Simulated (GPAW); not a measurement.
# Cost against accuracy in the optics of MgS (Niningerite)

Aim: to see which settings the spectrum of MgS (Niningerite) depends on, and what each costs.

Method: DFT, PBE, plane-wave PAW (GPAW data sets), scalar-relativistic, RPA, optical limit, in GPAW 26.7.0.

### Step 1. Starting point

It takes space group Fm-3m (No. 225, cubic). Conventional cell: a = 5.203 Å, b = 5.203 Å, c = 5.203 Å, α = 90.00°, β = 90.00°, γ = 90.00°. Nearest to S lie 6 Mg at 2.60 Å. Nearest to Mg lie 6 S at 2.60 Å. Farther neighbours and most contacts between anions are not listed.

As a file:

```
S Mg
1.0
     0.00000    2.60165    2.60165
     2.60165    0.00000    2.60165
     2.60165    2.60165    0.00000
S Mg
1 1
Direct
  0.50000 0.50000 0.50000
  0.00000 0.00000 0.00000
```

### Step 2. Ground state

First the ground state: is it a metal or has it a gap?

This step: DFT, PBE, plane-wave PAW (GPAW data sets), scalar-relativistic, ground state (GPAW 26.7.0).

Input file gs.py:

```python
from ase import Atoms
from ase.dft.bandgap import bandgap
from gpaw import GPAW, PW, FermiDirac

atoms = Atoms(['S', 'Mg'],
              cell=[[0.000000000000, 2.601650000000, 2.601650000000],
                    [2.601650000000, 0.000000000000, 2.601650000000],
                    [2.601650000000, 2.601650000000, 0.000000000000]],
              scaled_positions=[[0.500000000000, 0.500000000000, 0.500000000000],
                                [0.000000000000, 0.000000000000, 0.000000000000]],
              pbc=[True, True, True])
atoms.calc = GPAW(mode=PW(500), xc='PBE', kpts={'size': (7, 7, 7), 'gamma': True},
                  occupations=FermiDirac(0.05), maxiter=150, txt='gs.txt')
print('energy (eV)', atoms.get_potential_energy())
print('Fermi level (eV)', atoms.calc.get_fermi_level())
print('valence electrons', atoms.calc.get_number_of_electrons())
print('gap (eV)', bandgap(atoms.calc, output=None)[0])
print('direct gap (eV)', bandgap(atoms.calc, direct=True, output=None)[0])
atoms.calc.write('gs.gpw')
```

Run with:

```sh
$ OMP_NUM_THREADS=1 python gs.py
```

Numbers of over 12 decimals in the logs are rounded to 6 here.

Log:

```text
__  _  _
 | _ |_)|_||  |
 |__||  | ||/\| - 26.7.0

Versions:
  Python: 3.12.14
  ASE:    3.29.0
  Numpy:  2.5.5
  Scipy:  1.18.1
  Libxc:  7.0.0

Input parameters:
  mode=PW(ecut=500.0),
  kpts=MonkhorstPack(size=(7, 7, 7), gamma=True),
  maxiter=150,
  occupations=Occupations(name='fermi-dirac', width=0.05, fixmagmom=False),
  xc=XC(name='PBE')

Diagonalizing LCAO Hamiltonian
Converting LCAO to pw mode

[...]
|         10 |        17.891 |     0.000 |
|         11 |        17.891 |     0.000 |

Gap: 3.007 eV
Transition (v -> c):
  (s=0, k=0, n=7, [0.00, 0.00, 0.00]) -> (s=0, k=16, n=8, [0.43, 0.43, 0.00])
Direct/indirect transitions are different
Direct gap: 3.724 eV
Transition at: (s=0, k=0, n=7, [0.00, 0.00, 0.00])

--- standard output ---
energy (eV) -8.590969
Fermi level (eV) 5.863697
valence electrons 16.0
gap (eV) 3.007050
direct gap (eV) 3.724336
[key lines of the parts left out:]
Converged in 8 steps
Free energy:      -8.590969
dipole moment: (-7.470902, -7.470902, -7.470902)  # |e|*Ang
```

It took 4.5 s on 1 thread of Arm Neoverse V1, shared host; peak memory 0.13 GiB.

Numbers from this step:

- energy: -8.591 eV
- Fermi energy: 5.864 eV
- gap on the k-mesh: 3.007 eV
- direct gap on the mesh: 3.724 eV
- electrons: 16

There is a gap, 3.01 eV on this mesh (points off the mesh can give less), so no carriers' term is needed.

### Step 3. Bands for the response

The response needs many more empty bands than the density does.

This step: DFT, PBE, plane-wave PAW (GPAW data sets), scalar-relativistic, bands at fixed density (GPAW 26.7.0).

Input file nscf.py:

```python
from ase.dft.bandgap import bandgap
from gpaw import GPAW, FermiDirac

calc = GPAW('gs.gpw').fixed_density(kpts={'size': (12, 12, 12), 'gamma': True}, nbands=34, convergence={'bands': 28},
                                    occupations=FermiDirac(0.001), txt='nscf.txt')
print('gap (eV)', bandgap(calc, output=None)[0])
print('direct gap (eV)', bandgap(calc, direct=True, output=None)[0])
print('top band over the Fermi level (eV)', min(calc.get_eigenvalues(kpt=k)[27] for k in range(len(calc.get_ibz_k_points()))) - calc.get_fermi_level())
calc.write('full.gpw', mode='all')
```

Run with:

```sh
$ OMP_NUM_THREADS=1 python nscf.py
```

Log:

```text
Diagonalizing LCAO Hamiltonian
Converting LCAO to pw mode
convergence criteria:
- Maximum integral of absolute [eigenst]ate change: 4e-08 eV^2 / valence electron
maximum number of iterations: 150

SCF iterations
|iter     |      energy | eigst |  dens |
|iter:   1||             | +3.23 |       |
|iter:   2||             | +1.71 |       |
|iter:   3||             | -0.00 |       |
[...]
|iter:   7||             | -5.63 |       |
|iter:   8||             | -6.68 |       |
|iter:   9||             | -7.59c|       |
SCF steps: 9
  __  _  _
 | _ |_)|_||  |
 |__||  | ||/\| - 26.7.0

Versions:
  Python: 3.12.14
  ASE:    3.29.0
  Numpy:  2.5.5
  Scipy:  1.18.1
  Libxc:  7.0.0

Input parameters:
  mode=PW(ecut=500.0),
  convergence={'bands': 28},
  gpts=array([20, 20, 20]),
  kpts=MonkhorstPack(size=(12, 12, 12), gamma=True),
  maxiter=150,
  nbands=34,
  occupations=Occupations(name='fermi-dirac', width=0.001, fixmagmom=False),
  parallel={},
  xc=XC(name='PBE')

--- standard output ---
gap (eV) 2.793744
direct gap (eV) 3.724336
top band over the Fermi level (eV) 28.393500
```

Run time: 32 s. Hardware: 1 thread; peak memory 0.18 GiB.

This step gave:

- gap on the k-mesh: 2.794 eV

### Step 4. Dielectric function, RPA

Transitions between filled and empty bands, summed over the zone, give the optical response, so mesh, band count and broadening shape it.

The induced potential is part of this response.

This step: DFT, PBE, plane-wave PAW (GPAW data sets), scalar-relativistic, RPA, optical limit (GPAW 26.7.0).

Input file df.py:

```python
from gpaw.response.df import DielectricFunction

df = DielectricFunction('full.gpw', frequencies={'type': 'nonlinear', 'domega0': 0.03, 'omega2': 8},
                        ecut=60,
                        eta=0.1,
                        nbands=28,
                        txt='df.txt')
for direction in ['x']:
    df.get_dielectric_function(xc='RPA', direction=direction, filename=f'df_{direction}.csv')
```

Run with:

```sh
$ OMP_NUM_THREADS=1 python df.py
```

Log:

```text
Using integrator: PointIntegrator
NonLinearFrequencyDescriptor(from 0.000 to 110.490 eV, 549 points)
Nonperiodic BCs:  [False False False]
Using integrator: PointIntegrator
NonLinearFrequencyDescriptor(from 0.000 to 110.490 eV, 549 points)
Nonperiodic BCs:  [False False False]

Calculating chi0 body with:
    Ground state adapter containing:
    Number of spins: 1
    Number of kpoints: 1728
    Number of irreducible kpoints: 72
    Number of completely occupied states: 8
    Number of partially occupied states: 8

    Linear response parametrization:
    q_c: [0.0, 0.0, 0.0]
[...]
Calculating chi0 optical extensions with:
    Ground state adapter containing:
    Number of spins: 1
    Number of kpoints: 1728
    Number of irreducible kpoints: 72
    Number of completely occupied states: 8
    Number of partially occupied states: 8

    Linear response parametrization:
    Number of frequency points: 549
    Planewave cutoff: 60.0
    Number of bands: 28
    Number of planewaves: 27
    Broadening (eta): 0.1
Integrating chi0 head and wings.

Symmetries of q_c:
    Direct symmetries (Uq -> q): 48
    Indirect symmetries (TUq -> q): 0
In total 48 allowed symmetries.

72 groups of equivalent kpoints. 95.833333% reduction.

Integral kind: spectral function wings
```

Wall time 7.3 s (1 thread); peak memory 0.22 GiB.

Numbers from this step:

| Item | Value |
| --- | --- |
| electronic dielectric constant ε∞, mean over x, y and z (by symmetry where fewer were run) | 5.011 |
| main peak of Im epsilon, first axis | 6.245 eV |
| centre of weight of the strongest loss peak in the window | 17.65 eV |

The Im ε, E ∥ x has structure finer than the step of the table below, so its rows give means over 0.5 eV, whole bins alone (the curve runs from 0 to 21.9 eV). Peaks (eV: height): 6.23: 14.9, 8.58: 7.10.

Values under the direct gap are tails of Lorentzian lines. The Im ε, E ∥ x by photon energy; means over each step:

photon energy (eV), Im ε, E ∥ x and a bar:
```
      0.5        0.0 
      1.0        0.0 
      1.5        0.0 
      2.0        0.0 
      2.5        0.1 
      3.0        0.1 
      3.5        0.3 #
      4.0        0.7 ##
      4.5        1.8 #####
      5.0        4.6 ############
      5.5        8.8 ######################
      6.0       11.9 ##############################
      6.5        8.9 ######################
      7.0        6.4 ################
      7.5        5.4 ##############
      8.0        5.3 #############
      8.5        6.6 #################
      9.0        4.3 ###########
      9.5        3.3 ########
     10.0        3.1 ########
     10.5        2.8 #######
     11.0        2.4 ######
     11.5        2.2 #####
     12.0        1.8 ####
     12.5        1.5 ####
     13.0        1.4 ####
     13.5        1.3 ###
     14.0        0.8 ##
     14.5        0.6 ##
     15.0        0.7 ##
     15.5        0.5 #
     16.0        0.4 #
     16.5        0.4 #
     17.0        0.4 #
     17.5        0.4 #
     18.0        0.3 #
     18.5        0.3 #
     19.0        0.3 #
     19.5        0.3 #
     20.0        0.3 #
     20.5        0.3 #
     21.0        0.2 #
     21.5        0.2
```

### Step 5. ALDA kernel

ALDA on top of RPA lets exchange and correlation respond too.

This step: DFT, PBE, plane-wave PAW (GPAW data sets), scalar-relativistic, linear-response TDDFT with the ALDA kernel, optical limit (GPAW 26.7.0).

Changes to df.py since step 4:

```diff
@@ -8,2 +8,2 @@
 for direction in ['x']:
-    df.get_dielectric_function(xc='RPA', direction=direction, filename=f'df_{direction}.csv')
+    df.get_dielectric_function(xc='ALDA', direction=direction, filename=f'df_{direction}.csv')
```

Run with:

```sh
$ OMP_NUM_THREADS=1 python df.py
```

Log:

```text
Using integrator: PointIntegrator
NonLinearFrequencyDescriptor(from 0.000 to 110.490 eV, 549 points)
Nonperiodic BCs:  [False False False]
Using integrator: PointIntegrator
NonLinearFrequencyDescriptor(from 0.000 to 110.490 eV, 549 points)
Nonperiodic BCs:  [False False False]

Calculating chi0 body with:
    Ground state adapter containing:
    Number of spins: 1
    Number of kpoints: 1728
    Number of irreducible kpoints: 72
    Number of completely occupied states: 8
    Number of partially occupied states: 8

    Linear response parametrization:
    q_c: [0.0, 0.0, 0.0]
[...]
Calculating chi0 optical extensions with:
    Ground state adapter containing:
    Number of spins: 1
    Number of kpoints: 1728
    Number of irreducible kpoints: 72
    Number of completely occupied states: 8
    Number of partially occupied states: 8

    Linear response parametrization:
    Number of frequency points: 549
    Planewave cutoff: 60.0
    Number of bands: 28
    Number of planewaves: 27
    Broadening (eta): 0.1
Integrating chi0 head and wings.

Symmetries of q_c:
    Direct symmetries (Uq -> q): 48
    Indirect symmetries (TUq -> q): 0
In total 48 allowed symmetries.

72 groups of equivalent kpoints. 95.833333% reduction.

Integral kind: spectral function wings
```

Elapsed: 7.8 s, on 1 thread; peak memory 0.38 GiB.

This step gave:

```
electronic dielectric constant ε∞, mean over x, y and z (by symmetry where fewer were run) : 5.233
main peak of Im epsilon, first axis                                                        : 6.224 eV
centre of weight of the strongest loss peak in the window                                  : 17.77 eV
```

The Im ε has structure finer than the step of the table below, so its rows give means over 1 eV, whole bins alone (the curve runs from 0 to 21.9 eV). Peaks (eV: height): base run 6.2: 14.9, 8.6: 7.10; ALDA kernel 6.2: 15.4, 8.5: 7.49.

The runs together. Im ε against photon energy; means over each step:

```
photon energy (eV)  base run  ALDA kernel
                 1    0.0196       0.0213
                 2    0.0480       0.0521
                 3     0.116        0.127
                 4     0.776        0.853
                 5      4.70         5.36
                 6      11.4         12.2
                 7      6.18         6.34
                 8      5.62         6.09
                 9      4.66         4.72
                10      3.10         3.17
                11      2.41         2.42
                12      1.77         1.71
                13      1.44         1.32
                14     0.853        0.749
                15     0.673        0.622
                16     0.422        0.393
                17     0.375        0.357
                18     0.316        0.305
                19     0.293        0.287
                20     0.302        0.290
                21     0.252        0.229
```

ε∞ goes from 5.01 to 5.23, the main peak goes from 6.25 to 6.22 eV and the centre of weight of the strongest loss peak goes from 17.7 to 17.8 eV, at about the same cost with the bands' step included (this step alone took 7.8 s, against 7.3 s).

### Step 6. Summary of results

```yaml
electronic_dielectric_constant_eps_infinity_mean_over_x_y_and_z_by_symmetry_where_fewer_were_run_rpa: 5.01
main_peak_of_im_epsilon_first_axis: 6.25 eV
centre_of_weight_of_the_strongest_loss_peak_in_the_window_first_axis: 17.7 eV
```

**Reading.** ε∞ moves in “ALDA kernel” (+4 %). On the mesh the gap is 2.79 eV and the least direct gap 3.72 eV, so on this mesh the band edges lie at different points. In the base spectrum excitons and phonon-assisted transitions are missing; PBE gaps are as a rule too small, which pulls the onset down and ε∞ up. The sum runs over mesh points, so small or evenly spaced maxima can still be ripples of the mesh.

[Machine, clock and banner lines and Python warnings are left out of the logs.]

[Logs are printed without paths, hosts, clocks, repeated set-up lines and the standing remarks that a program may print on its own settings, such as how far it seeks lower states.]

[Hosts, paths, dates, database ids (printed as entryN), source tags and the programs' standing remarks are cut or masked in the printed files.]
